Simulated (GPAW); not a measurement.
# TePb: what the settings do to the optical spectrum

Settings are changed, step by step, from a base run on TePb.

Method: DFT, LDA, plane-wave PAW (GPAW data sets), scalar-relativistic, RPA, optical limit, in GPAW 26.7.0.

Most raw output is cut from this account.

## 1. Starting point

The structure is cubic, space group Fm-3m (No. 225). The conventional cell has a = 6.462 Å, b = 6.462 Å, c = 6.462 Å, α = 90.00°, β = 90.00°, γ = 90.00°. Nearest to Pb lie 6 Te at 3.23 Å. Te has 6 Pb at 3.23 Å nearest. Farther neighbours and most contacts between anions are not listed.

## 2. Ground state

First the ground state: is it a metal or has it a gap?

This step: DFT, LDA, plane-wave PAW (GPAW data sets), scalar-relativistic, ground state (GPAW 26.7.0).

Contents of gs.py:

```python
from ase import Atoms
from ase.dft.bandgap import bandgap
from gpaw import GPAW, PW, FermiDirac

atoms = Atoms(['Pb', 'Te'],
              cell=[[0.00000000, 3.23100000, 3.23100000],
                    [3.23100000, 0.00000000, 3.23100000],
                    [3.23100000, 3.23100000, 0.00000000]],
              scaled_positions=[[0.00000000, 0.00000000, 0.00000000],
                                [0.50000000, 0.50000000, 0.50000000]],
              pbc=[True, True, True])
atoms.calc = GPAW(mode=PW(400), xc='LDA', kpts={'size': (6, 6, 6), 'gamma': True},
                  occupations=FermiDirac(0.05), maxiter=150, txt='gs.txt')
print('energy (eV)', atoms.get_potential_energy())
print('Fermi level (eV)', atoms.calc.get_fermi_level())
print('valence electrons', atoms.calc.get_number_of_electrons())
print('gap (eV)', bandgap(atoms.calc, output=None)[0])
print('direct gap (eV)', bandgap(atoms.calc, direct=True, output=None)[0])
atoms.calc.write('gs.gpw')
```

On the command line:

```sh
> OMP_NUM_THREADS=1 python gs.py
```

The job ended after 5.2 s (1 thread of Arm Neoverse V2, shared host; peak memory 0.14 GiB).

Read-outs, printed or worked out from the files:

* energy: -8.994 eV
* Fermi energy: 5.645 eV
* gap on the k-mesh: 0.6165 eV
* direct gap on the mesh: 0.6165 eV
* electrons: 20

There is a gap, 0.62 eV on this mesh (points off the mesh can give less), so no carriers' term is needed.

## 3. Dielectric function, RPA

Transitions between filled and empty bands, summed over the zone, give the optical response, so mesh, band count and broadening shape it.

The induced potential is part of this response.

This step: DFT, LDA, plane-wave PAW (GPAW data sets), scalar-relativistic, RPA, optical limit (GPAW 26.7.0).

Contents of df.py:

```python
from gpaw.response.df import DielectricFunction

df = DielectricFunction('full.gpw', frequencies={'type': 'nonlinear', 'domega0': 0.03, 'omega2': 8},
                        ecut=50,
                        eta=0.05,
                        nbands=43,
                        txt='df.txt')
for direction in ['x']:
    df.get_dielectric_function(xc='RPA', direction=direction, filename=f'df_{direction}.csv')
```

On the command line:

```sh
> OMP_NUM_THREADS=1 python df.py
```

Run time: 29 s. Hardware: 1 thread; peak memory 0.31 GiB.

This step gave:

```
electronic dielectric constant ε∞, mean over x, y and z (by symmetry where fewer were run) : 30.16
centre of weight of the strongest loss peak in the window                                  : 14.26 eV
```

Sum at mesh points, not converged in k; values under the direct gap are tails of Lorentzian lines. Table of Im ε, E ∥ x by photon energy; read off at these points:

photon energy (eV), Im ε, E ∥ x and a bar:
```
     0.00        0.0 
     0.50        0.6 
     1.00        6.3 ##
     1.50       41.0 ##############
     1.70       90.0 ##############################
     2.00       58.3 ###################
     2.50       30.2 ##########
     3.00       11.2 ####
     3.50        6.7 ##
     4.00        2.6 #
     4.50        2.2 #
     5.00        1.5 #
     5.50        2.2 #
     6.00        3.0 #
     6.50        3.4 #
     7.00        3.6 #
     7.50        2.9 #
     8.00        1.8 #
     8.50        1.6 #
     9.00        1.4 
     9.50        1.1 
    10.00        1.2 
    10.50        1.1 
    11.00        1.1 
    11.50        0.8 
    12.00        0.6 
    12.50        0.7 
    13.00        0.6 
    13.50        0.5 
    14.00        0.5 
    14.50        0.3 
    15.00        0.3 
    15.50        0.3 
    16.00        0.3 
    16.50        0.3 
    17.00        0.3 
    17.50        0.4 
    18.00        0.5 
    18.50        0.5 
    19.00        0.4 
    19.50        0.4 
    20.00        0.4 
    20.50        0.4 
    21.00        0.4 
    21.50        0.3 
    22.00        0.3 
    22.50        0.3 
    23.00        0.2 
    23.50        0.2 
    24.00        0.2 
    24.50        0.2
```

The Im ε, E ∥ x has its highest peak at 1.70 eV. 

## 4. Scissors of 0.5 eV

A scissors shift moves all empty bands up rigidly, as a cheap stand-in for the quasiparticle correction.

df.py, as its differences from that of step 3:

```diff
@@ -6,2 +6,3 @@
                         nbands=43,
+                        eshift=0.5,
                         txt='df.txt')
```

On the command line:

```sh
> OMP_NUM_THREADS=1 python df.py
```

The job ended after 29 s (1 thread; peak memory 0.31 GiB).

Numbers from this step:

| Property | Result |
| --- | --- |
| electronic dielectric constant ε∞, mean over x, y and z (by symmetry where fewer were run) | 24.28 |
| centre of weight of the strongest loss peak in the window | 15.16 eV |

The Im ε has structure finer than the step of the table below, so its rows give means over 1 eV, whole bins alone (the curve runs from 0 to 25.0 eV). Peaks (eV: height): base run 1.7: 90.1; scissors of 0.5 eV 2.2: 91.4.

The runs together. The Im ε by photon energy; means over each step:

| photon energy (eV) | base run | scissors of 0.5 eV |
| --- | --- | --- |
| 1 | 9.45 | 1.21 |
| 2 | 57.5 | 44.7 |
| 3 | 11.8 | 29.7 |
| 4 | 3.76 | 6.31 |
| 5 | 1.83 | 2.28 |
| 6 | 2.77 | 2.08 |
| 7 | 3.60 | 3.54 |
| 8 | 2.11 | 2.93 |
| 9 | 1.34 | 1.61 |
| 10 | 1.24 | 1.32 |
| 11 | 0.900 | 1.08 |
| 12 | 0.690 | 0.797 |
| 13 | 0.550 | 0.605 |
| 14 | 0.396 | 0.505 |
| 15 | 0.303 | 0.327 |
| 16 | 0.320 | 0.307 |
| 17 | 0.335 | 0.332 |
| 18 | 0.485 | 0.399 |
| 19 | 0.432 | 0.500 |
| 20 | 0.396 | 0.401 |
| 21 | 0.381 | 0.414 |
| 22 | 0.316 | 0.343 |
| 23 | 0.235 | 0.274 |
| 24 | 0.224 | 0.225 |

ε∞ goes from 30.2 to 24.3 and the centre of weight of the strongest loss peak goes from 14.3 to 15.2 eV, at about the same cost.

## 5. Fewer bands

The geometry of step 3 again, with the band count changed.

How many empty bands does the window need?

df.py, as its differences from that of step 4:

```diff
@@ -5,4 +5,3 @@
                         eta=0.05,
-                        nbands=43,
-                        eshift=0.5,
+                        nbands=21,
                         txt='df.txt')
```

On the command line:

```sh
> OMP_NUM_THREADS=1 python df.py
```

It took 14 s on 1 thread; peak memory 0.3 GiB.

Read-outs, printed or worked out from the files:

```
electronic dielectric constant ε∞, mean over x, y and z (by symmetry where fewer were run) : 30.04
```

The runs together. Im ε against photon energy; read off at these points:

| photon energy (eV) | base run | fewer bands |
| --- | --- | --- |
| 0.00 | 0 | 0 |
| 0.50 | 0.643 | 0.640 |
| 1.00 | 6.31 | 6.28 |
| 1.50 | 41.0 | 40.6 |
| 1.70 | 90.0 | 89.2 |
| 2.00 | 58.3 | 58.2 |
| 2.50 | 30.2 | 30.4 |
| 3.00 | 11.2 | 11.3 |
| 3.50 | 6.73 | 6.76 |
| 4.00 | 2.61 | 2.62 |
| 4.50 | 2.19 | 2.20 |
| 5.00 | 1.51 | 1.51 |
| 5.50 | 2.22 | 2.20 |
| 6.00 | 2.97 | 2.90 |
| 6.50 | 3.38 | 3.29 |
| 7.00 | 3.65 | 3.62 |
| 7.50 | 2.92 | 2.97 |
| 8.00 | 1.79 | 1.85 |
| 8.50 | 1.56 | 1.61 |
| 9.00 | 1.35 | 1.39 |
| 9.50 | 1.10 | 1.12 |
| 10.00 | 1.22 | 1.28 |
| 10.50 | 1.12 | 1.21 |
| 11.00 | 1.09 | 1.17 |
| 11.50 | 0.769 | - |
| 12.00 | 0.601 | - |
| 12.50 | 0.686 | - |
| 13.00 | 0.563 | - |
| 13.50 | 0.500 | - |
| 14.00 | 0.496 | - |
| 14.50 | 0.315 | - |
| 15.00 | 0.281 | - |
| 15.50 | 0.278 | - |
| 16.00 | 0.346 | - |
| 16.50 | 0.326 | - |
| 17.00 | 0.317 | - |
| 17.50 | 0.355 | - |
| 18.00 | 0.538 | - |
| 18.50 | 0.500 | - |
| 19.00 | 0.436 | - |
| 19.50 | 0.387 | - |
| 20.00 | 0.406 | - |
| 20.50 | 0.423 | - |
| 21.00 | 0.368 | - |
| 21.50 | 0.318 | - |
| 22.00 | 0.333 | - |
| 22.50 | 0.277 | - |
| 23.00 | 0.239 | - |
| 23.50 | 0.217 | - |
| 24.00 | 0.216 | - |
| 24.50 | 0.241 | - |

ε∞ goes from 30.2 to 30.0, in 50 % of the base run's time.

## 6. A changed input

In this try the input is made faulty on purpose, to show what that does.

df.py, as its differences from that of step 5:

```diff
@@ -5,3 +5,3 @@
                         eta=0.05,
-                        nbands=21,
+                        nbands=11,
                         txt='df.txt')
```

On the command line:

```sh
> OMP_NUM_THREADS=1 python df.py
```

It took 7 s on 1 thread; peak memory 0.28 GiB.

The run finished. A setting was moved off its sound value on purpose, so it serves as a test and not as the result.

The fault put into the input: too few bands in the response.

The cure is to go back to the base run's input.

ε∞ goes from 30.2 to 23.4 and the centre of weight of the strongest loss peak goes from 14.3 to 11.1 eV, in 25 % of the base run's time.

The runs together. Im ε against photon energy; read off at these points:

| photon energy (eV) | sound run | this run |
| --- | --- | --- |
| 0.00 | 0 | 0 |
| 0.50 | 0.643 | 0.535 |
| 1.00 | 6.31 | 5.66 |
| 1.50 | 41.0 | 29.1 |
| 1.70 | 90.0 | 75.1 |
| 1.84 | 88.3 | 81.0 |
| 2.00 | 58.3 | 56.0 |
| 2.50 | 30.2 | 25.5 |
| 3.00 | 11.2 | 6.21 |
| 3.50 | 6.73 | 4.10 |
| 4.00 | 2.61 | 1.19 |
| 4.50 | 2.19 | 0.907 |
| 5.00 | 1.51 | 0.621 |
| 5.50 | 2.22 | 0.425 |
| 6.00 | 2.97 | 1.60 |
| 6.50 | 3.38 | 0.630 |
| 7.00 | 3.65 | 0.0817 |
| 7.50 | 2.92 | 0.0446 |
| 8.00 | 1.79 | 0.0405 |
| 8.50 | 1.56 | 0.137 |
| 9.00 | 1.35 | 0.215 |
| 9.50 | 1.10 | 0.305 |
| 10.00 | 1.22 | 0.391 |
| 10.50 | 1.12 | 0.303 |
| 11.00 | 1.09 | 0.198 |
| 11.50 | 0.769 | 0.0890 |
| 12.00 | 0.601 | 0.0492 |
| 12.50 | 0.686 | 0.0775 |
| 13.00 | 0.563 | 0.0767 |
| 13.50 | 0.500 | 0.0307 |
| 14.00 | 0.496 | 0.0439 |
| 14.50 | 0.315 | 0.0263 |
| 15.00 | 0.281 | 0.00671 |
| 15.50 | 0.278 | 0.00517 |
| 16.00 | 0.346 | 0.00476 |
| 16.50 | 0.326 | 0.00484 |
| 17.00 | 0.317 | 0.00730 |
| 17.50 | 0.355 | 0.0439 |
| 18.00 | 0.538 | 0.237 |
| 18.50 | 0.500 | 0.261 |
| 19.00 | 0.436 | 0.198 |
| 19.50 | 0.387 | 0.143 |
| 20.00 | 0.406 | 0.0893 |
| 20.50 | 0.423 | 0.0191 |
| 21.00 | 0.368 | - |
| 21.50 | 0.318 | - |
| 22.00 | 0.333 | - |
| 22.50 | 0.277 | - |
| 23.00 | 0.239 | - |
| 23.50 | 0.217 | - |
| 24.00 | 0.216 | - |
| 24.50 | 0.241 | - |

## 7. Tetrahedron sum

Another way to do the sum over the zone.

df.py, as its differences from that of step 6:

```diff
@@ -5,3 +5,4 @@
                         eta=0.05,
-                        nbands=11,
+                        nbands=43,
+                        integrationmode='tetrahedron integration',
                         txt='df.txt')
```

On the command line:

```sh
> OMP_NUM_THREADS=1 python df.py
```

The job ended after 33 s (1 thread; peak memory 0.32 GiB).

Read-outs, printed or worked out from the files:

```
electronic dielectric constant ε∞, mean over x, y and z (by symmetry where fewer were run) : 28.44
centre of weight of the strongest loss peak in the window                                  : 14.52 eV
```

The tetrahedron sum gives smoother curves; where it departs from the point sum, at least one of the two isn't converged on this mesh.

The runs together. The Im ε by photon energy; read off at these points:

| photon energy (eV) | base run | tetrahedron sum |
| --- | --- | --- |
| 0.00 | 0 | 0 |
| 0.50 | 0.643 | 0.420 |
| 1.00 | 6.31 | 2.85 |
| 1.50 | 41.0 | 22.9 |
| 1.70 | 90.0 | 47.5 |
| 2.00 | 58.3 | 75.8 |
| 2.50 | 30.2 | 37.7 |
| 3.00 | 11.2 | 17.1 |
| 3.50 | 6.73 | 8.07 |
| 4.00 | 2.61 | 4.43 |
| 4.50 | 2.19 | 2.78 |
| 5.00 | 1.51 | 2.03 |
| 5.50 | 2.22 | 2.43 |
| 6.00 | 2.97 | 2.87 |
| 6.50 | 3.38 | 3.28 |
| 7.00 | 3.65 | 3.64 |
| 7.50 | 2.92 | 2.90 |
| 8.00 | 1.79 | 2.06 |
| 8.50 | 1.56 | 1.64 |
| 9.00 | 1.35 | 1.36 |
| 9.50 | 1.10 | 1.27 |
| 10.00 | 1.22 | 1.29 |
| 10.50 | 1.12 | 1.12 |
| 11.00 | 1.09 | 0.958 |
| 11.50 | 0.769 | 0.787 |
| 12.00 | 0.601 | 0.696 |
| 12.50 | 0.686 | 0.621 |
| 13.00 | 0.563 | 0.557 |
| 13.50 | 0.500 | 0.490 |
| 14.00 | 0.496 | 0.427 |
| 14.50 | 0.315 | 0.313 |
| 15.00 | 0.281 | 0.294 |
| 15.50 | 0.278 | 0.300 |
| 16.00 | 0.346 | 0.365 |
| 16.50 | 0.326 | 0.320 |
| 17.00 | 0.317 | 0.342 |
| 17.50 | 0.355 | 0.368 |
| 18.00 | 0.538 | 0.484 |
| 18.50 | 0.500 | 0.509 |
| 19.00 | 0.436 | 0.437 |
| 19.50 | 0.387 | 0.405 |
| 20.00 | 0.406 | 0.401 |
| 20.50 | 0.423 | 0.430 |
| 21.00 | 0.368 | 0.374 |
| 21.50 | 0.318 | 0.336 |
| 22.00 | 0.333 | 0.328 |
| 22.50 | 0.277 | 0.269 |
| 23.00 | 0.239 | 0.233 |
| 23.50 | 0.217 | 0.214 |
| 24.00 | 0.216 | 0.222 |
| 24.50 | 0.241 | 0.233 |

ε∞ goes from 30.2 to 28.4 and the centre of weight of the strongest loss peak goes from 14.3 to 14.5 eV, at about the same cost.

## 8. Local-field cutoff, 20 eV

Local fields come from the short-wavelength part of the response; the cutoff sets how many plane waves describe it.

Contents of df.py:

```python
from gpaw.response.df import DielectricFunction

df = DielectricFunction('full.gpw', frequencies={'type': 'nonlinear', 'domega0': 0.03, 'omega2': 8},
                        ecut=20,
                        eta=0.05,
                        nbands=43,
                        txt='df.txt')
for direction in ['x']:
    df.get_dielectric_function(xc='RPA', direction=direction, filename=f'df_{direction}.csv')
```

On the command line:

```sh
> OMP_NUM_THREADS=1 python df.py
```

Wall time 28 s (1 thread); peak memory 0.25 GiB.

This step gave:

```
electronic dielectric constant ε∞, mean over x, y and z (by symmetry where fewer were run) : 31.41
centre of weight of the strongest loss peak in the window                                  : 14.25 eV
```

The local-field cutoff is low, so local fields may not be converged.

The Im ε has structure finer than the step of the table below, so its rows give means over 1 eV, whole bins alone (the curve runs from 0 to 25.0 eV). Peaks (eV: height): base run 1.7: 90.1; local-field cutoff, 20 eV 1.7: 101.

The runs together. Im ε against photon energy; means over each step:

| photon energy (eV) | base run | local-field cutoff, 20 eV |
| --- | --- | --- |
| 1 | 9.45 | 10.6 |
| 2 | 57.5 | 59.7 |
| 3 | 11.8 | 11.0 |
| 4 | 3.76 | 3.46 |
| 5 | 1.83 | 1.74 |
| 6 | 2.77 | 2.77 |
| 7 | 3.60 | 3.60 |
| 8 | 2.11 | 2.08 |
| 9 | 1.34 | 1.33 |
| 10 | 1.24 | 1.27 |
| 11 | 0.900 | 0.915 |
| 12 | 0.690 | 0.704 |
| 13 | 0.550 | 0.570 |
| 14 | 0.396 | 0.408 |
| 15 | 0.303 | 0.321 |
| 16 | 0.320 | 0.354 |
| 17 | 0.335 | 0.349 |
| 18 | 0.485 | 0.511 |
| 19 | 0.432 | 0.445 |
| 20 | 0.396 | 0.410 |
| 21 | 0.381 | 0.392 |
| 22 | 0.316 | 0.322 |
| 23 | 0.235 | 0.239 |
| 24 | 0.224 | 0.233 |

ε∞ goes from 30.2 to 31.4 and the centre of weight of the strongest loss peak hardly moves (14.26 to 14.25 eV), at about the same cost.

## 9. The ladder

Missteps, static runs and runs along another axis are left out of this table.

Times are for 1 thread of Arm Neoverse V2, shared host. The series side by side:

| no. | run | electronic dielectric constant ε∞, mean over x, y and z (by symmetry where fewer were run) | time | memory (GiB) |
| --- | --- | --- | --- | --- |
| 1 | dielectric function, RPA | 30.16 | 29 s | 0.31 |
| 2 | scissors of 0.5 eV | 24.28 | 29 s | 0.31 |
| 3 | fewer bands | 30.04 | 14 s | 0.3 |
| 4 | tetrahedron sum | 28.44 | 33 s | 0.32 |
| 5 | local-field cutoff, 20 eV | 31.41 | 28 s | 0.25 |

## 10. What came out

```yaml
electronic_dielectric_constant_eps_infinity_mean_over_x_y_and_z_by_symmetry_where_fewer_were_run_rpa: 30.2
centre_of_weight_of_the_strongest_loss_peak_in_the_window_first_axis: 14.3 eV
```

**Reading.** ε∞, missteps apart, moves most in “scissors of 0.5 eV” (-19 %), “tetrahedron sum” (-6 %) and “local-field cutoff, 20 eV” (+4 %). It changes by under 1 % in “fewer bands”. On the mesh the gap is 0.62 eV and the least direct gap 0.62 eV. Across the runs of step 9 the electronic dielectric constant ε∞, mean over x, y and z (by symmetry where fewer were run) runs from 24.3 (scissors of 0.5 eV) to 31.4 (local-field cutoff, 20 eV), while the wall time spans a factor of 2.3. Excitons and phonon-assisted transitions are missing; LDA gaps are as a rule too small, which pulls the onset down and ε∞ up, while the missing spin-orbit coupling works the other way with such heavy atoms. Spin-orbit coupling is left out although heavy atoms are present. In the base run the sum runs over mesh points 0.11 Å⁻¹ apart with no interpolation, so peaks are partly noise of the mesh; over so small a direct gap single mesh points weigh heavily, so ε∞, n and their changes from run to run can be far off.

[Machine, clock and banner lines and Python warnings are left out of the logs.]

[Logs are printed without paths, hosts, clocks, repeated set-up lines and the standing remarks that a program may print on its own settings, such as how far it seeks lower states.]

[Hosts, paths, dates, database ids (printed as entryN), source tags and the programs' standing remarks are cut or masked in the printed files.]
